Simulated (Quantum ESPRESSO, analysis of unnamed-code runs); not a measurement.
# MgH2 (P4_2/mnm):V_H, the line between charges +1/0 (Quantum ESPRESSO)

How strongly does a change of charge (+1/0) at V_H couple to the lattice of MgH2 (P4_2/mnm)? Model: a cell of 24 host atoms with 1 H taken out.

Method: Quantum ESPRESSO plane-wave DFT, PBEsol, GBRV 1.5 PBEsol potentials; two charge states of a defect supercell and the line between their minima, in Quantum ESPRESSO 7.5.

**1. Set-up**

The cell holds 23 atoms: 8 Mg and 15 H. Cell: a = 6.326 Å, b = 6.326 Å, c = 6.013 Å, α = 90.0°, β = 90.0°, γ = 90.0°. It derives from MgH2. Nearest the centre at fractional (0.500, 0.696, 0.250): Mg4 at 1.89 Å, Mg2 at 1.95 Å, Mg15 at 1.99 Å, H11 at 2.42 Å, H6 at 2.72 Å, H20 at 2.73 Å, H16 at 2.73 Å, H8 at 2.74 Å. The cell carries charge +1.

The host's cell was relaxed beforehand at this level; the supercell's shortest repeat is 6.0 Å, and it is sampled at the zone centre.

**2. Relaxation at charge +1**

Each charge is relaxed from slightly displaced atoms, without symmetry and at a held total moment; a net charge is offset by a uniform background.

Contents of pw.in:

```
&CONTROL
  calculation = 'relax'
  prefix = 'pwscf'
  outdir = './tmp'
  pseudo_dir = './pseudo'
  tprnfor = .true.
  disk_io = 'low'
  nstep = 90
  forc_conv_thr = 0.00047
  etot_conv_thr = 0.0001
/
&SYSTEM
  ibrav = 0
  nat = 23
  ntyp = 2
  ecutwfc = 45
  ecutrho = 360
  nbnd = 55
  occupations = 'smearing'
  smearing = 'fd'
  degauss = 0.00073499
  tot_charge = 1
  nosym = .true.
/
&ELECTRONS
  conv_thr = 2d-08
  electron_maxstep = 100
  mixing_beta = 0.5
/
&IONS
  ion_dynamics = 'bfgs'
/
ATOMIC_SPECIES
Mg    24.3050 mg_pbesol_v1.4.uspp.F.UPF
H      1.0080 h_pbesol_v1.4.uspp.F.UPF
CELL_PARAMETERS angstrom
   4.4731997705    4.4731997705    0.0000000000
  -4.4731997705    4.4731997705    0.0000000000
   0.0000000000    0.0000000000    6.0128666141
ATOMIC_POSITIONS crystal
Mg     0.0005029549    0.5004988298    0.2493161219
Mg     0.4887223127    0.0036544399    0.2376309427
Mg     0.0023479147    0.0021462349   -0.0012278832
Mg     0.4989048708    0.5093080765    0.0044515416
H      0.1941907402    0.4982631857   -0.0000729731
H      0.6944860698   -0.0034195618   -0.0011415913
H     -0.0053497954    0.1965996514    0.2454055150
H      0.3019066987   -0.0017309008    0.0006767097
H      0.8043753305    0.4994237648   -0.0062784356
H     -0.0009845198    0.8052478130    0.2502826663
H      0.4831673426    0.3132483284    0.2377946850
Mg     0.0004226193    0.5031348966    0.7479854833
Mg     0.5014282866    0.0015373418    0.7485441210
Mg    -0.0000020754    0.0003724953    0.5001591132
Mg     0.4903683410    0.5109082658    0.5169489468
H      0.1944209308    0.5040349093    0.5002977466
H      0.6978525484    0.0044295254    0.5019015715
H     -0.0018858525    0.1977097965    0.7514386389
H      0.5008284810    0.6970355933    0.7498340625
H      0.3079565756    0.0012931599    0.4983144589
H      0.8039897187    0.4988826016    0.5003174902
H     -0.0029617995    0.8054451566    0.7495105596
H      0.5034270533    0.3048391562    0.7466982609
K_POINTS gamma
```

Launch:

```bash
$ OMP_NUM_THREADS=1 mpirun -n 4 pw.x -in pw.in > pw.out
```

What it wrote:

```text
[shortened: banners, details of potentials and solvers, and blank lines are left out]
     gamma-point specific algorithms are used
     bravais-lattice index     =            0
     lattice parameter (alat)  =      11.9545  a.u.
     unit-cell volume          =    1623.8457 (a.u.)^3
     number of atoms/cell      =           23
     number of atomic types    =            2
     number of electrons       =        94.00
     number of Kohn-Sham states=           55
     kinetic-energy cutoff     =      45.0000  Ry
     charge density cutoff     =     360.0000  Ry
     scf convergence threshold =      2.0E-08
     mixing beta               =       0.5000
     number of iterations used =            8  plain     mixing
     energy convergence thresh.=      1.0E-04
     force convergence thresh. =      4.7E-04
     Exchange-correlation= SLA  PW   PSX  PSC
                           (   1   4  10   8   0   0   0)
     nstep                     =           90
     crystal axes: (cart. coord. in units of alat)
               a(1) = (   0.707107   0.707107   0.000000 )
               a(2) = (  -0.707107   0.707107   0.000000 )
               a(3) = (   0.000000   0.000000   0.950492 )
     PseudoPot. # 1 for Mg read from file:
     mg_pbesol_v1.4.uspp.F.UPF
     Pseudo is Ultrasoft, Zval = 10.0
[...]
PseudoPot. # 2 for H  read from file:
     h_pbesol_v1.4.uspp.F.UPF
     Pseudo is Ultrasoft, Zval =  1.0
     atomic species   valence    mass     pseudopotential
     Mg               10.00    24.30500     Mg( 1.00)
     H                 1.00     1.00800     H ( 1.00)
     No symmetry found
     site n.     atom                  positions (alat units)
         1        Mg     tau(   1) = (  -0.3535505   0.3542618   0.2369729  )
         2        Mg     tau(   2) = (   0.3429948   0.3481629   0.2258662  )
         3        Mg     tau(   3) = (   0.0001426   0.0031778  -0.0011671  )
         4        Mg     tau(   4) = (  -0.0073562   0.7129142   0.0042312  )
[...]
number of k points=     1  Fermi-Dirac smearing, width (Ry)=  0.0007
                       cart. coord. in units 2pi/alat
        k(    1) = (   0.0000000   0.0000000   0.0000000), wk =   2.0000000
     Dense  grid:    93585 G-vectors     FFT dimensions: (  75,  75,  72)
     Smooth grid:    33103 G-vectors     FFT dimensions: (  54,  54,  50)
     starting charge      92.5980, renormalised to      94.0000
     Self-consistent Calculation
     iteration #  1     ecut=    45.00 Ry     beta= 0.50
     total energy              =   -1018.47906303 Ry
     estimated scf accuracy    <       1.72626589 Ry
     iteration #  2     ecut=    45.00 Ry     beta= 0.50
     total energy              =   -1018.59853446 Ry
     estimated scf accuracy    <       0.12742504 Ry
     iteration #  3     ecut=    45.00 Ry     beta= 0.50
     total energy              =   -1018.61220530 Ry
     estimated scf accuracy    <       0.00577917 Ry
[...]
estimated scf accuracy    <       0.00005275 Ry
     iteration #  6     ecut=    45.00 Ry     beta= 0.50
     total energy              =   -1018.61294129 Ry
     estimated scf accuracy    <       0.00000122 Ry
     iteration #  7     ecut=    45.00 Ry     beta= 0.50
     total energy              =   -1018.61294149 Ry
     estimated scf accuracy    <       0.00000014 Ry
     iteration #  8     ecut=    45.00 Ry     beta= 0.50
     End of self-consistent calculation
          k = 0.0000 0.0000 0.0000 (  4135 PWs)   bands (ev):
   -72.0750 -71.9608 -71.9406 -71.4055 -71.2308 -71.1290 -71.1108 -71.1088
   -39.1067 -39.0189 -38.9910 -38.9830 -38.9557 -38.9088 -38.8832 -38.8769
   -38.8595 -38.3827 -38.3764 -38.3497 -38.2144 -38.1895 -38.1855 -38.1097
   -38.0956 -38.0951 -38.0947 -38.0891 -38.0698 -38.0645 -38.0594 -38.0503
[...]
the Fermi energy is     3.2408 ev
!    total energy              =   -1018.61294151 Ry
     estimated scf accuracy    <          8.0E-09 Ry
     smearing contrib. (-TS)   =       0.00000000 Ry
     internal energy E=F+TS    =   -1018.61294151 Ry
     The total energy is F=E-TS. E is the sum of the following terms:
     one-electron contribution =    -881.33475344 Ry
     hartree contribution      =     423.83661311 Ry
     xc contribution           =    -142.95284080 Ry
     ewald contribution        =    -418.16196038 Ry
     convergence has been achieved in   8 iterations
     Forces acting on atoms (cartesian axes, Ry/au):
     atom    1 type  1   force =    -0.00156390   -0.00616157   -0.00277251
     atom    2 type  1   force =    -0.01910251    0.03974753    0.02244966
     atom    3 type  1   force =    -0.00734855   -0.00495646   -0.00308027
     atom    4 type  1   force =     0.02600593   -0.02081993   -0.04058476
[...]
Total force =     0.106903     Total SCF correction =     0.000157
     BFGS Geometry Optimization
     Energy error            =      1.1E-02 Ry
     Gradient error          =      4.1E-02 Ry/Bohr
     number of scf cycles    =   1
     number of bfgs steps    =   0
     energy             new  =   -1018.6129415147 Ry
     new trust radius        =       0.0525061960 bohr
     new conv_thr            =       0.0000000200 Ry
ATOMIC_POSITIONS (crystal)
Mg               0.0000459955        0.5002268791        0.2490721199
Mg               0.4899434607        0.0071354044        0.2396066807
Mg               0.0016200761        0.0022877265       -0.0014989703
Mg               0.4992116218        0.5065383391        0.0008797793
[...]
Self-consistent Calculation
[...]
k = 0.0000 0.0000 0.0000 (  4135 PWs)   bands (ev):
[...]
the Fermi energy is     3.1136 ev
!    total energy              =   -1018.66332784 Ry
[...]
convergence has been achieved in   5 iterations
     Forces acting on atoms (cartesian axes, Ry/au):
[...]
Total force =     0.001051     Total SCF correction =     0.000018
[...]
number of scf cycles    =  26
     number of bfgs steps    =  25
     energy             old  =   -1018.6633254360 Ry
     energy             new  =   -1018.6633278400 Ry
     CASE: energy            _new < energy            _old
     new trust radius        =       0.0020853320 bohr
[...]
ATOMIC_POSITIONS (crystal)
[...]
Self-consistent Calculation
     iteration #  1     ecut=    45.00 Ry     beta= 0.50
     total energy              =   -1018.66332967 Ry
     estimated scf accuracy    <       0.00000083 Ry
     iteration #  2     ecut=    45.00 Ry     beta= 0.50
     total energy              =   -1018.66332968 Ry
     estimated scf accuracy    <       0.00000011 Ry
     iteration #  3     ecut=    45.00 Ry     beta= 0.50
     total energy              =   -1018.66332969 Ry
     estimated scf accuracy    <          4.2E-09 Ry
     iteration #  4     ecut=    45.00 Ry     beta= 0.50
     total energy              =   -1018.66332969 Ry
     estimated scf accuracy    <          2.7E-10 Ry
     iteration #  5     ecut=    45.00 Ry     beta= 0.50
     End of self-consistent calculation
          k = 0.0000 0.0000 0.0000 (  4135 PWs)   bands (ev):
   -71.9478 -71.7969 -71.7890 -71.5223 -71.2273 -71.1589 -71.1040 -71.1014
   -38.9710 -38.8967 -38.8637 -38.8186 -38.8015 -38.7749 -38.7337 -38.7206
   -38.7127 -38.5009 -38.4989 -38.4568 -38.2110 -38.1842 -38.1836 -38.1457
   -38.1108 -38.1095 -38.0871 -38.0834 -38.0685 -38.0669 -38.0649 -38.0314
[...]
the Fermi energy is     3.1129 ev
!    total energy              =   -1018.66332969 Ry
     estimated scf accuracy    <          2.9E-11 Ry
     smearing contrib. (-TS)   =       0.00000000 Ry
     internal energy E=F+TS    =   -1018.66332969 Ry
     The total energy is F=E-TS. E is the sum of the following terms:
     one-electron contribution =    -886.04888670 Ry
     hartree contribution      =     426.26898723 Ry
     xc contribution           =    -143.04523861 Ry
     ewald contribution        =    -415.83819161 Ry
     convergence has been achieved in   5 iterations
     Forces acting on atoms (cartesian axes, Ry/au):
     atom    1 type  1   force =    -0.00000075   -0.00002736   -0.00001171
     atom    2 type  1   force =    -0.00012704   -0.00007994   -0.00007662
     atom    3 type  1   force =     0.00014358   -0.00009339    0.00002329
     atom    4 type  1   force =    -0.00004781    0.00009766   -0.00046151
[...]
Total force =     0.000928     Total SCF correction =     0.000016
     Energy error            =      1.9E-06 Ry
     Gradient error          =      4.6E-04 Ry/Bohr
     bfgs converged in  27 scf cycles and  26 bfgs steps
     (criteria: energy <  1.0E-04 Ry, force <  4.7E-04 Ry/Bohr)
     End of BFGS Geometry Optimization
     Final energy             =   -1018.6633296900 Ry
Begin final coordinates
ATOMIC_POSITIONS (crystal)
Mg              -0.0012437252        0.5012210515        0.2493359644
Mg               0.4975179025        0.0484510228        0.2485127232
Mg              -0.0014917632       -0.0000446735       -0.0017857225
Mg               0.4976213933        0.4878717510       -0.0205361400
[...]
End final coordinates
   JOB DONE.
```

It took 70 s on 4 MPI ranks of Arm Neoverse V1, shared host; peak memory 0.58 GiB; 4.6 min of CPU time.

Relaxation path (22 of 27):

| step | energy less that of the first step (eV) |
| --- | --- |
| 0 | 0.0000 |
| 1 | -0.1453 |
| 2 | -0.2838 |
| 4 | -0.5791 |
| 5 | -0.6158 |
| 6 | -0.6314 |
| 7 | -0.6517 |
| 9 | -0.6789 |
| 10 | -0.6807 |
| 11 | -0.6826 |
| 12 | -0.6832 |
| 14 | -0.6838 |
| 15 | -0.6841 |
| 16 | -0.6844 |
| 17 | -0.6846 |
| 19 | -0.6851 |
| 20 | -0.6852 |
| 21 | -0.6853 |
| 22 | -0.6854 |
| 24 | -0.6855 |
| 25 | -0.6855 |
| 26 | -0.6856 |

The atoms that moved most (Å):

| atom | dx | dy | dz | length |
| --- | --- | --- | --- | --- |
| H11 | -0.155 | 0.262 | 0.064 | 0.311 |
| Mg2 | -0.161 | 0.240 | 0.065 | 0.296 |
| Mg4 | 0.090 | -0.102 | -0.150 | 0.203 |
| Mg15 | 0.154 | -0.087 | 0.014 | 0.177 |
| H23 | 0.039 | -0.081 | 0.026 | 0.094 |
| H19 | 0.061 | -0.068 | -0.014 | 0.093 |
| H17 | -0.040 | -0.052 | -0.057 | 0.087 |
| Mg13 | 0.049 | -0.065 | 0.002 | 0.081 |

Final coordinates:

```
CELL_PARAMETERS angstrom
4.47320 4.47320 0.00000
-4.47320 4.47320 0.00000
0.00000 0.00000 6.01287
ATOMIC_POSITIONS crystal
Mg 0.99876 0.50122 0.24934
Mg 0.49752 0.04845 0.24851
Mg 0.99851 0.99996 0.99821
Mg 0.49762 0.48787 0.97946
H 0.19414 0.50243 0.99936
H 0.68760 0.99968 0.00563
H 0.00116 0.19318 0.24861
H 0.30964 0.99929 0.00413
H 0.80117 0.50068 0.00111
H 0.00050 0.81137 0.24943
H 0.49511 0.35990 0.24841
Mg 0.99674 0.49791 0.74928
Mg 0.49970 0.98878 0.74882
Mg 0.99860 0.00082 0.49972
Mg 0.49778 0.48399 0.51923
H 0.19429 0.50143 0.49928
H 0.68758 0.00315 0.49239
H 0.99683 0.19160 0.74923
H 0.50003 0.68260 0.74750
H 0.30967 0.00283 0.49398
H 0.80117 0.50031 0.49751
H 0.99531 0.80403 0.74868
H 0.49870 0.29139 0.75097
```

Levels next to the filling edge at the end (bands from 1, the run's own zero):

| spin | band | energy (eV) | filled by count |
| --- | --- | --- | --- |
| both | 43 | 0.518 | yes |
| both | 44 | 0.997 | yes |
| both | 45 | 1.129 | yes |
| both | 46 | 1.640 | yes |
| both | 47 | 1.954 | yes |
| both | 48 | 5.182 | no |
| both | 49 | 5.527 | no |
| both | 50 | 5.692 | no |
| both | 51 | 5.793 | no |
| both | 52 | 5.929 | no |

From the first step to the last the energy fell by 0.686 eV, and the largest move was 0.31 Å (H11).

**3. Relaxation at charge 0**

The state with one electron more starts from the ideal cell with other random displacements.

Contents of pw.in:

```
&CONTROL
  calculation = 'relax'
  prefix = 'pwscf'
  outdir = './tmp'
  pseudo_dir = './pseudo'
  tprnfor = .true.
  disk_io = 'low'
  nstep = 90
  forc_conv_thr = 0.00047
  etot_conv_thr = 0.0001
/
&SYSTEM
  ibrav = 0
  nat = 23
  ntyp = 2
  ecutwfc = 45
  ecutrho = 360
  nbnd = 56
  occupations = 'smearing'
  smearing = 'fd'
  degauss = 0.00073499
  nspin = 2
  starting_magnetization(1) = 0.05
  starting_magnetization(2) = 0.5
  tot_magnetization = 1
  nosym = .true.
/
&ELECTRONS
  conv_thr = 2d-08
  electron_maxstep = 100
  mixing_beta = 0.3
/
&IONS
  ion_dynamics = 'bfgs'
/
ATOMIC_SPECIES
Mg    24.3050 mg_pbesol_v1.4.uspp.F.UPF
H      1.0080 h_pbesol_v1.4.uspp.F.UPF
CELL_PARAMETERS angstrom
   4.4731997705    4.4731997705    0.0000000000
  -4.4731997705    4.4731997705    0.0000000000
   0.0000000000    0.0000000000    6.0128666141
ATOMIC_POSITIONS crystal
Mg    -0.0002477068    0.5024169708    0.2450296092
Mg     0.4953015446    0.0030672921    0.2656790645
[... 1 atom line left out ...]
Mg     0.5106746909    0.5148695975   -0.0053388629
H      0.1956560712    0.5011003356   -0.0003012800
H      0.6933753883   -0.0015371260   -0.0000287420
[... 4 atom lines left out ...]
H      0.4803847977    0.3189361158    0.2387749762
[... 3 atom lines left out ...]
Mg     0.4956929473    0.4869759047    0.4990123515
[... 7 atom lines left out ...]
H      0.5023069095    0.3018983583    0.7493166747
K_POINTS gamma
```

What it wrote:

```text
[shortened: banners, details of potentials and solvers, and blank lines are left out]
[banner, memory and clock lines left out]
     gamma-point specific algorithms are used
     bravais-lattice index     =            0
     lattice parameter (alat)  =      11.9545  a.u.
     unit-cell volume          =    1623.8457 (a.u.)^3
     number of atoms/cell      =           23
     number of atomic types    =            2
     number of electrons       =        95.00 (up:  48.00, down:  47.00)
     number of Kohn-Sham states=           56
     kinetic-energy cutoff     =      45.0000  Ry
     charge density cutoff     =     360.0000  Ry
     scf convergence threshold =      2.0E-08
     mixing beta               =       0.3000
     number of iterations used =            8  plain     mixing
     energy convergence thresh.=      1.0E-04
     force convergence thresh. =      4.7E-04
     Exchange-correlation= SLA  PW   PSX  PSC
                           (   1   4  10   8   0   0   0)
     nstep                     =           90
     crystal axes: (cart. coord. in units of alat)
               a(1) = (   0.707107   0.707107   0.000000 )
               a(2) = (  -0.707107   0.707107   0.000000 )
               a(3) = (   0.000000   0.000000   0.950492 )
     PseudoPot. # 1 for Mg read from file:
     mg_pbesol_v1.4.uspp.F.UPF
     Pseudo is Ultrasoft, Zval = 10.0
[...]
PseudoPot. # 2 for H  read from file:
     h_pbesol_v1.4.uspp.F.UPF
     Pseudo is Ultrasoft, Zval =  1.0
     atomic species   valence    mass     pseudopotential
     Mg               10.00    24.30500     Mg( 1.00)
[...]
number of scf cycles    =  45
     number of bfgs steps    =  44
     energy             old  =   -1018.3343319567 Ry
     energy             new  =   -1018.3343356213 Ry
     CASE: energy            _new < energy            _old
     new trust radius        =       0.0037765457 bohr
[...]
ATOMIC_POSITIONS (crystal)
Mg              -0.0001042230        0.5113826145        0.2499605554
[...]
Self-consistent Calculation
     iteration #  1     ecut=    45.00 Ry     beta= 0.30
     total energy              =   -1018.33433863 Ry
     estimated scf accuracy    <       0.00000338 Ry
     total magnetization       =     1.00 Bohr mag/cell
[...]
iteration #  6     ecut=    45.00 Ry     beta= 0.30
[...]
k = 0.0000 0.0000 0.0000 (  4135 PWs)   bands (ev):
   -71.6794 -71.5718 -71.5431 -71.5402 -71.5001 -71.4955 -71.4828 -71.3592
[...]
k = 0.0000 0.0000 0.0000 (  4135 PWs)   bands (ev):
   -71.6535 -71.5701 -71.5230 -71.5199 -71.4990 -71.4944 -71.4828 -71.3493
[...]
the spin up/dw Fermi energies are     4.5670    3.3154 ev
!    total energy              =   -1018.33433845 Ry
     estimated scf accuracy    <          8.4E-11 Ry
[...]
total magnetization       =     1.00 Bohr mag/cell
     absolute magnetization    =     1.07 Bohr mag/cell
     convergence has been achieved in   6 iterations
     Forces acting on atoms (cartesian axes, Ry/au):
     atom    1 type  1   force =    -0.00018808   -0.00012898   -0.00003737
[...]
Total force =     0.001127     Total SCF correction =     0.000033
[...]
bfgs converged in  46 scf cycles and  45 bfgs steps
[...]
End of BFGS Geometry Optimization
     Final energy             =   -1018.3343384519 Ry
[...]
ATOMIC_POSITIONS (crystal)
Mg              -0.0001042230        0.5113826145        0.2499605554
```

Run time: 3.8 min. Hardware: 4 MPI ranks; peak memory 0.64 GiB; 15 min of CPU time.

(Continued in part 2 of 2.)

[Logs are printed without paths, hosts, clocks, repeated set-up lines and the standing remarks that a program may print on its own settings, such as how far it seeks lower states.]

[Hosts, paths, dates, database ids (printed as entryN), source tags and the programs' standing remarks are cut or masked in the printed files.]
